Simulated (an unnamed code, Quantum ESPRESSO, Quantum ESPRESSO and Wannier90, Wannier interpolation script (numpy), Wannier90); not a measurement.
# Spin Hall response of GaSb

Wanted: a Wannier model of GaSb with spin–orbit coupling and its spin Hall conductivity.

Calculated with Quantum ESPRESSO and Wannier90; PBE, plane waves, spinors with spin–orbit coupling; Wannier interpolation.

The database entry behind the starting cell differs from later determinations by our own check (about 0.4 % long), so it need not match the best structure at ambient conditions.

## Step 1: The starting structure

It takes space group F-43m (No. 216, cubic). Conventional cell: a = 6.118 Å, b = 6.118 Å, c = 6.118 Å, α = 90.00°, β = 90.00°, γ = 90.00°. Ga has 4 Sb at 2.65 Å nearest. Nearest to Sb lie 4 Ga at 2.65 Å. Farther neighbours are not listed.

The cell is taken from the Crystallography Open Database. 

## Step 2: SCF on spinors

A spin Hall current needs spin–orbit coupling here, so the states are spinors from the start. The run fixes the density and the energy scale for the windows of the Wannier step.

File scf.in:

```
&control
  calculation = 'scf', prefix = 'w', outdir = './tmp', pseudo_dir = './pseudo'
/
&system
  ibrav = 0, nat = 2, ntyp = 2
  ecutwfc = 68
  occupations = 'smearing', smearing = 'fd', degauss = 0.003675
  nbnd = 39
  noncolin = .true., lspinorb = .true.
/
&electrons
  conv_thr = 1e-09, mixing_beta = 0.4, mixing_mode = 'local-TF', electron_maxstep = 100
/
CELL_PARAMETERS angstrom
 0.00000000 3.05900000 3.05900000
 3.05900000 0.00000000 3.05900000
 3.05900000 3.05900000 0.00000000
ATOMIC_SPECIES
 Ga 1.0 Ga.upf
 Sb 1.0 Sb.upf
ATOMIC_POSITIONS crystal
 Ga 0.00000000 0.00000000 0.00000000
 Sb 0.25000000 0.25000000 0.25000000
K_POINTS automatic
 4 4 4 0 0 0
```

On the command line:

```bash
$ OMP_NUM_THREADS=1 mpirun -n 2 pw.x -nk 2 -in scf.in > scf.out
```

The program printed:

```text
[excerpt: banner, timings and solver notes left out]
Program PWSCF v.7.5 starts
     bravais-lattice index     =            0
     lattice parameter (alat)  =       8.1751  a.u.
     unit-cell volume          =     386.3359 (a.u.)^3
     number of atoms/cell      =            2
     number of atomic types    =            2
     number of electrons       =        28.00
     number of Kohn-Sham states=           39
     kinetic-energy cutoff     =      68.0000  Ry
     charge density cutoff     =     272.0000  Ry
     scf convergence threshold =      1.0E-09
     mixing beta               =       0.4000
     number of iterations used =            8  local-TF  mixing
     Exchange-correlation= PBE
                           (   1   4   3   4   0   0   0)
     Non magnetic calculation with spin-orbit
     celldm(1)=   8.175105  celldm(2)=   0.000000  celldm(3)=   0.000000
     celldm(4)=   0.000000  celldm(5)=   0.000000  celldm(6)=   0.000000
     crystal axes: (cart. coord. in units of alat)
               a(1) = (   0.000000   0.707107   0.707107 )
               a(2) = (   0.707107   0.000000   0.707107 )
               a(3) = (   0.707107   0.707107   0.000000 )
     reciprocal axes: (cart. coord. in units 2 pi/alat)
               b(1) = ( -0.707107  0.707107  0.707107 )
               b(2) = (  0.707107 -0.707107  0.707107 )
               b(3) = (  0.707107  0.707107 -0.707107 )
     PseudoPot. # 1 for Ga read from file:
     ./pseudo/Ga.upf
     Pseudo is Norm-conserving + core correction, Zval = 13.0
     Generated using ONCVPSP code by D. R. Hamann
     PseudoPot. # 2 for Sb read from file:
     ./pseudo/Sb.upf
     Pseudo is Norm-conserving + core correction, Zval = 15.0
     Generated using ONCVPSP code by D. R. Hamann
     atomic species   valence    mass     pseudopotential
     Ga               13.00     1.00000     Ga( 1.00)
     Sb               15.00     1.00000     Sb( 1.00)
     24 Sym. Ops. (no inversion) found
   Cartesian axes
     site n.     atom                  positions (alat units)
         1        Ga     tau(   1) = (   0.0000000   0.0000000   0.0000000  )
         2        Sb     tau(   2) = (   0.3535534   0.3535534   0.3535534  )
     number of k points=     8  Fermi-Dirac smearing, width (Ry)=  0.0037
                       cart. coord. in units 2pi/alat
        k(    1) = (   0.0000000   0.0000000   0.0000000), wk =   0.0156250
        k(    2) = (   0.1767767   0.1767767  -0.1767767), wk =   0.1250000
[... cut ...]
   -19.8709 -19.8708  -6.9509  -6.9373  -6.9252  -6.9185  -6.5117  -6.4851
    -6.4685  -6.4661  -6.4547  -6.4537  -1.1772  -1.1758   2.1570   2.2358
     5.1539   5.3532   6.3620   6.3902   9.9384   9.9858  12.2238  12.3829
    13.5520  13.5715  14.2182  14.2229  17.4733  17.4837  18.5841
          k = 0.0000-0.3536 0.3536 (  3651 PWs)   bands (ev):
   -21.1156 -21.1156 -21.1145 -21.1140 -19.8827 -19.8819 -19.8734 -19.8729
   -19.8710 -19.8708  -6.9478  -6.9373  -6.9251  -6.9203  -6.5092  -6.4812
    -6.4745  -6.4671  -6.4553  -6.4530  -1.6009  -1.5976   2.7808   2.8883
     5.0367   5.2586   7.1222   7.1442  10.3175  10.3995  12.8593  12.9681
    13.0758  13.1947  13.3877  13.5297  15.4856  15.5024  16.9919
          k =-0.7071 0.0000 0.0000 (  3692 PWs)   bands (ev):
   -21.1158 -21.1158 -21.1145 -21.1145 -19.8828 -19.8828 -19.8726 -19.8726
   -19.8711 -19.8711  -6.9462  -6.9462  -6.9216  -6.9216  -6.5021  -6.5021
    -6.4616  -6.4616  -6.4561  -6.4561  -0.6470  -0.6470   1.5469   1.5469
     5.6516   5.6516   5.9056   5.9056   9.2752   9.2752   9.6166   9.6166
    16.9222  16.9222  17.1847  17.1847  18.5127  18.5127  19.2418
          k =-0.7071 0.3536 0.0000 (  3676 PWs)   bands (ev):
   -21.1160 -21.1151 -21.1145 -21.1144 -19.8830 -19.8817 -19.8723 -19.8719
   -19.8716 -19.8716  -6.9568  -6.9384  -6.9216  -6.9161  -6.5198  -6.4771
    -6.4715  -6.4653  -6.4562  -6.4520  -0.6061  -0.5996   1.6245   1.7383
     4.8148   5.1409   5.2476   5.2638  11.8269  12.2139  12.6879  12.7340
    12.7407  12.8342  13.1388  13.1497  18.1198  18.5394  18.5634
     the Fermi energy is     8.5852 ev
!    total energy              =    -334.77207503 Ry
     estimated scf accuracy    <          6.9E-11 Ry
     smearing contrib. (-TS)   =      -0.00022353 Ry
     internal energy E=F+TS    =    -334.77185150 Ry
     The total energy is F=E-TS. E is the sum of the following terms:
     one-electron contribution =    -165.20705215 Ry
     hartree contribution      =     101.06191263 Ry
     xc contribution           =     -87.32703621 Ry
     ewald contribution        =    -183.29967577 Ry
     convergence has been achieved in  10 iterations
     XML data file, charge density, pseudopotentials, collected wavefunctions
     Called by init_run:
     Called by electrons:
     Called by c_bands:
     Called by *egterg:
     Called by h_psi:
                                        0.00s GPU  (     192 calls)
     General routines
     Parallel routines
=------------------------------------------------------------------------------=
   JOB DONE.
=------------------------------------------------------------------------------=
=------------------------------------------------------------------------------=
   JOB DONE.
=------------------------------------------------------------------------------=
```

Elapsed: 23 s, on 2 MPI ranks of Arm Neoverse V2, shared host.

Numbers from this step:

```
Fermi energy : 8.585 eV
```

The run, held to time reversal, converged; its Fermi energy lies at 8.59 eV on this program's zero.

## Step 3: States along a path

A path that lies mostly off the mesh serves as the test of the interpolation.

File bands.in:

```
&control
  calculation = 'bands', prefix = 'w', outdir = './tmp', pseudo_dir = './pseudo', verbosity = 'low'
/
&system
  ibrav = 0, nat = 2, ntyp = 2
  ecutwfc = 68
  occupations = 'smearing', smearing = 'fd', degauss = 0.003675
  nbnd = 39
  noncolin = .true., lspinorb = .true.
/
&electrons
  conv_thr = 1e-09, mixing_beta = 0.4, mixing_mode = 'local-TF', electron_maxstep = 100, diago_full_acc = .true.
/
CELL_PARAMETERS angstrom
 0.00000000 3.05900000 3.05900000
 3.05900000 0.00000000 3.05900000
 3.05900000 3.05900000 0.00000000
ATOMIC_SPECIES
 Ga 1.0 Ga.upf
 Sb 1.0 Sb.upf
ATOMIC_POSITIONS crystal
 Ga 0.00000000 0.00000000 0.00000000
 Sb 0.25000000 0.25000000 0.25000000
K_POINTS crystal_b
6
 0.00000000 0.00000000 0.00000000 10
 -0.50000000 -0.50000000 0.00000000 10
 -0.37500000 -0.37500000 0.25000000 10
 -0.37500000 0.00000000 0.37500000 10
 0.00000000 0.00000000 0.00000000 10
 -0.00000000 -0.00000000 0.50000000 10
```

On the command line:

```bash
$ OMP_NUM_THREADS=1 mpirun -n 2 pw.x -nk 2 -in bands.in > bands.out
```

The program printed:

```text
[excerpt: banner, timings and solver notes left out]
[banner, memory and clock lines left out]
     bravais-lattice index     =            0
     lattice parameter (alat)  =       8.1751  a.u.
     unit-cell volume          =     386.3359 (a.u.)^3
     number of atoms/cell      =            2
     number of atomic types    =            2
     number of electrons       =        28.00
     number of Kohn-Sham states=           39
     kinetic-energy cutoff     =      68.0000  Ry
     charge density cutoff     =     272.0000  Ry
     Exchange-correlation= PBE
[...]
12.1766  12.1788  14.9110  14.9110  17.1380  17.1380  17.9274
          k = 0.3536 0.3536-0.3536 (  3648 PWs)   bands (ev):
   -21.1157 -21.1157 -21.1141 -21.1141 -19.8823 -19.8823 -19.8740 -19.8740
   -19.8699 -19.8699  -6.9366  -6.9366  -6.9295  -6.9295  -6.4934  -6.4934
    -6.4743  -6.4743  -6.4522  -6.4522  -1.4774  -1.4774   1.9917   1.9917
     6.9930   6.9930   7.4025   7.4025   8.7738   8.7738  12.0543  12.0543
    12.1699  12.1699  14.8845  14.8845  17.7132  17.7132  18.3571
     XML data file, pseudopotentials, collected wavefunctions
                                        0.00s GPU  (    1880 calls)
                                        0.00s GPU  (    1880 calls)
```

It took 2 min on 2 MPI ranks.

## Step 4: Non-self-consistent run

This interface needs every point of a uniform mesh, without symmetry, and many empty states for the outer window.

File nscf.in:

```
&control
  calculation = 'nscf', prefix = 'w', outdir = './tmp', pseudo_dir = './pseudo', verbosity = 'low'
/
&system
  ibrav = 0, nat = 2, ntyp = 2
  ecutwfc = 68
  occupations = 'smearing', smearing = 'fd', degauss = 0.003675
  nbnd = 46
  noncolin = .true., lspinorb = .true.
  nosym = .true., noinv = .true.
/
&electrons
  conv_thr = 1e-09, mixing_beta = 0.4, mixing_mode = 'local-TF', electron_maxstep = 100, diago_full_acc = .true.
/
CELL_PARAMETERS angstrom
 0.00000000 3.05900000 3.05900000
 3.05900000 0.00000000 3.05900000
 3.05900000 3.05900000 0.00000000
ATOMIC_SPECIES
 Ga 1.0 Ga.upf
 Sb 1.0 Sb.upf
ATOMIC_POSITIONS crystal
 Ga 0.00000000 0.00000000 0.00000000
 Sb 0.25000000 0.25000000 0.25000000
K_POINTS crystal
64
 0.0000000000 0.0000000000 0.0000000000 0.01562500
 0.0000000000 0.0000000000 0.2500000000 0.01562500
 0.0000000000 0.0000000000 0.5000000000 0.01562500
 ... (the rest of the uniform mesh)
```

On the command line:

```bash
$ OMP_NUM_THREADS=1 mpirun -n 2 pw.x -nk 2 -in nscf.in > nscf.out
```

The program printed:

```text
[excerpt: banner, timings and solver notes left out]
[banner, memory and clock lines left out]
     bravais-lattice index     =            0
     lattice parameter (alat)  =       8.1751  a.u.
     unit-cell volume          =     386.3359 (a.u.)^3
     number of atoms/cell      =            2
     number of atomic types    =            2
     number of electrons       =        28.00
     number of Kohn-Sham states=           46
     kinetic-energy cutoff     =      68.0000  Ry
     charge density cutoff     =     272.0000  Ry
[...]
-19.8720 -19.8719  -6.9340  -6.9340  -6.9337  -6.9287  -6.4944  -6.4944
    -6.4688  -6.4688  -6.4602  -6.4550  -2.4896  -2.4896   4.3277   4.3277
     7.4368   7.4368   7.8617   7.8619   9.1790   9.1790  11.9193  11.9193
    12.0868  12.0969  13.5924  13.5924  15.6199  15.6199  16.0195  16.0195
    16.0351  16.0604  18.1589  18.1589  21.6056  21.6056
     the Fermi energy is     8.5852 ev
     (compare with:     8.5852 eV, computed in scf)
     XML data file, pseudopotentials, collected wavefunctions
                                        0.00s GPU  (    1794 calls)
                                        0.00s GPU  (    1794 calls)
```

The job ended after 3 min (2 MPI ranks).

## Step 5: Overlaps, projections and spin matrices

Overlaps between neighbouring points give spreads and the position operator; the spin matrices serve the spin current.

File pw2wan.in:

```
&inputpp
  outdir = './tmp', prefix = 'w', seedname = 'w'
  write_mmn = .true., write_amn = .true., write_spn = .true., spn_formatted = .true.
/
```

On the command line:

```bash
$ OMP_NUM_THREADS=1 mpirun -n 2 pw2wannier90.x -in pw2wan.in > pw2wannier90.out
```

The program printed:

```text
[excerpt: banner, timings and solver notes left out]
[banner, memory and clock lines left out]
     Reading nscf_save data
     ./tmp/w.save/
     IMPORTANT: XC functional enforced from input :
     Exchange-correlation= PBE
                           (   1   4   3   4   0   0   0)
     Any further DFT definition will be discarded
     Please, verify this is what you really want
     Reading collected, re-writing distributed wavefunctions
      Spin CASE ( non-collinear )
  Wannier mode is: standalone
  -----------------
  *** Reading nnkp
  -----------------
[...]
0.000000    0.000000    0.000000  1  1  1    1.000000
[... cut ...]
  *** Compute  A projections
  Number of local k points =       64
  AMN calculated
  ---------------
  *** Compute  M
  ---------------
  Number of local k points =       64
  MMN calculated
  ------------------
  *** Compute  Spin
  ------------------
  Number of local k points =       64
  SPIN calculated
  *** Orbital terms are not computed
  *** SHC terms are not computed
  ----------------
  *** Write bands
  ----------------
  *** Plot info is not printed
  *** Parity info is not printed
  ------------
  *** Stop pp
  ------------
     Internal routines:
     Internal routines:
```

Run time: 26 s. Hardware: 2 MPI ranks; 51 s of CPU time.

## Step 6: Subspace and localisation

Wannier90 first disentangles the subspace, then fixes the gauge.

File w.win:

```
num_wann = 16
num_bands = 26
exclude_bands = 1-20
dis_win_max = 17.89
dis_froz_max = 11.11
dis_num_iter = 200
dis_conv_tol = 1e-7
dis_mix_ratio = 0.8
num_iter = 200
conv_tol = 1e-6
conv_window = 4
num_print_cycles = 50
guiding_centres = true
spinors = true
spn_formatted = true
write_u_matrices = true
begin projections
f=0.000000,0.000000,0.000000:s;p
f=0.250000,0.250000,0.250000:s;p
end projections
begin unit_cell_cart
ang
 0.00000000 3.05900000 3.05900000
 3.05900000 0.00000000 3.05900000
 3.05900000 3.05900000 0.00000000
end unit_cell_cart
begin atoms_frac
Ga 0.00000000 0.00000000 0.00000000
Sb 0.25000000 0.25000000 0.25000000
end atoms_frac
mp_grid = 4 4 4
begin kpoints
 0.0000000000 0.0000000000 0.0000000000
 0.0000000000 0.0000000000 0.2500000000
 0.0000000000 0.0000000000 0.5000000000
 ... (the rest of the uniform mesh)
end kpoints
```

On the command line:

```bash
$ OMP_NUM_THREADS=1 mpirun -n 2 wannier90.x w > wannier90.out
```

The program printed:

```text
[excerpt: banners, tables of k-points and intermediate centres left out]
                                    SYSTEM
                                    ------
                              Lattice Vectors (Ang)
                    a_1     0.000000   3.059000   3.059000
                    a_2     3.059000   0.000000   3.059000
                    a_3     3.059000   3.059000   0.000000
                   Unit Cell Volume:      57.24907  (Ang^3)
                        Reciprocal-Space Vectors (Ang^-1)
                    b_1    -1.027000   1.027000   1.027000
                    b_2     1.027000  -1.027000   1.027000
                    b_3     1.027000   1.027000  -1.027000
 *----------------------------------------------------------------------------*
 |   Site       Fractional Coordinate          Cartesian Coordinate (Ang)     |
 +----------------------------------------------------------------------------+
 | ga   1   0.00000   0.00000   0.00000   |    0.00000   0.00000   0.00000    |
 | sb   1   0.25000   0.25000   0.25000   |    1.52950   1.52950   1.52950    |
 *----------------------------------------------------------------------------*
                                ------------
                                K-POINT GRID
                                ------------
             Grid size =  4 x  4 x  4      Total points =   64
 *---------------------------------- MAIN ------------------------------------*
 |  Number of Wannier Functions               :                16             |
 |  Number of Objective Wannier Functions     :                16             |
 |  Number of input Bloch states              :                26             |
[... cut ...]
 |  Iter     Omega_I(i-1)      Omega_I(i)      Delta (frac.)    Time   |<-- DIS
 +---------------------------------------------------------------------+<-- DIS
[... further iterations ...]
             <<<      Delta < 1.000E-07  over  3 iterations     >>>
             <<< Disentanglement convergence criteria satisfied >>>
        Final Omega_I    30.38313567 (Ang^2)
 +----------------------------------------------------------------------------+
 Writing checkpoint file w.chk... done
 *------------------------------- WANNIERISE ---------------------------------*
[... further iterations ...]
 +--------------------------------------------------------------------+<-- CONV
 Initial State
      0     0.476E+02     0.0000000000       47.6050956605  <-- CONV
      1    -0.640E+00     0.8282106955       46.9653021139  <-- CONV
             <<<     Delta < 1.000E-06  over  4 iterations     >>>
             <<< Wannierisation convergence criteria satisfied >>>
 Final State
  WF centre and spread    1  (  0.000000,  0.000000,  0.000000 )     1.76784583
  WF centre and spread    2  ( -0.000000, -0.000000, -0.000000 )     1.76784583
  WF centre and spread    3  ( -0.000000,  0.000000, -0.000000 )     3.55978124
  WF centre and spread    4  (  0.000000, -0.000000,  0.000000 )     3.55978124
  WF centre and spread    5  ( -0.000000, -0.000000,  0.000000 )     3.56006268
  WF centre and spread    6  (  0.000000, -0.000000, -0.000000 )     3.56006268
  WF centre and spread    7  (  0.000000, -0.000000, -0.000000 )     3.56006268
  WF centre and spread    8  (  0.000000,  0.000000,  0.000000 )     3.56006267
  WF centre and spread    9  (  1.529500,  1.529500,  1.529500 )     1.63758997
  WF centre and spread   10  (  1.529500,  1.529500,  1.529500 )     1.63758997
  WF centre and spread   11  (  1.529500,  1.529500,  1.529500 )     3.08889871
  WF centre and spread   12  (  1.529500,  1.529500,  1.529500 )     3.08889870
  WF centre and spread   13  (  1.529500,  1.529500,  1.529500 )     3.08861206
  WF centre and spread   14  (  1.529500,  1.529500,  1.529500 )     3.08861206
  WF centre and spread   15  (  1.529500,  1.529500,  1.529500 )     3.08861207
  WF centre and spread   16  (  1.529500,  1.529500,  1.529500 )     3.08861207
  Sum of centres and spreads ( 12.236000, 12.236000, 12.236000 )    46.70293045
         Spreads (Ang^2)       Omega I      =    30.383135670
        ================       Omega D      =     0.217548728
                               Omega OD     =    16.102246058
    Final Spread (Ang^2)       Omega Total  =    46.702930455
 Writing checkpoint file w.chk... done
 *---------------------------------------------------------------------------*
 |                               PLOTTING                                    |
 *---------------------------------------------------------------------------*
 All done: wannier90 exiting
```

This step gave:

```
gauge-invariant spread : 30.38 Å²
diagonal spread        : 0.2175 Å²
off-diagonal spread    : 16.10 Å²
total spread           : 46.70 Å²
```

[end of part 1 of 2]

[Logs and program files are shortened in this print: banners, set-up blocks, solver, clock and traceback lines can be left out without a mark of their own.]

[Logs are printed without paths, hosts, clocks, repeated set-up lines and the standing remarks that a program may print on its own settings, such as how far it seeks lower states.]

[Hosts, paths, dates, database ids (printed as entryN), source tags and the programs' standing remarks are cut or masked in the printed files.]

[Where a cell is said to come from a database of computed structures, the database is the Materials Project.]

[Lattice constants of own cells that a recipe calls measured were typed without a cited source.]
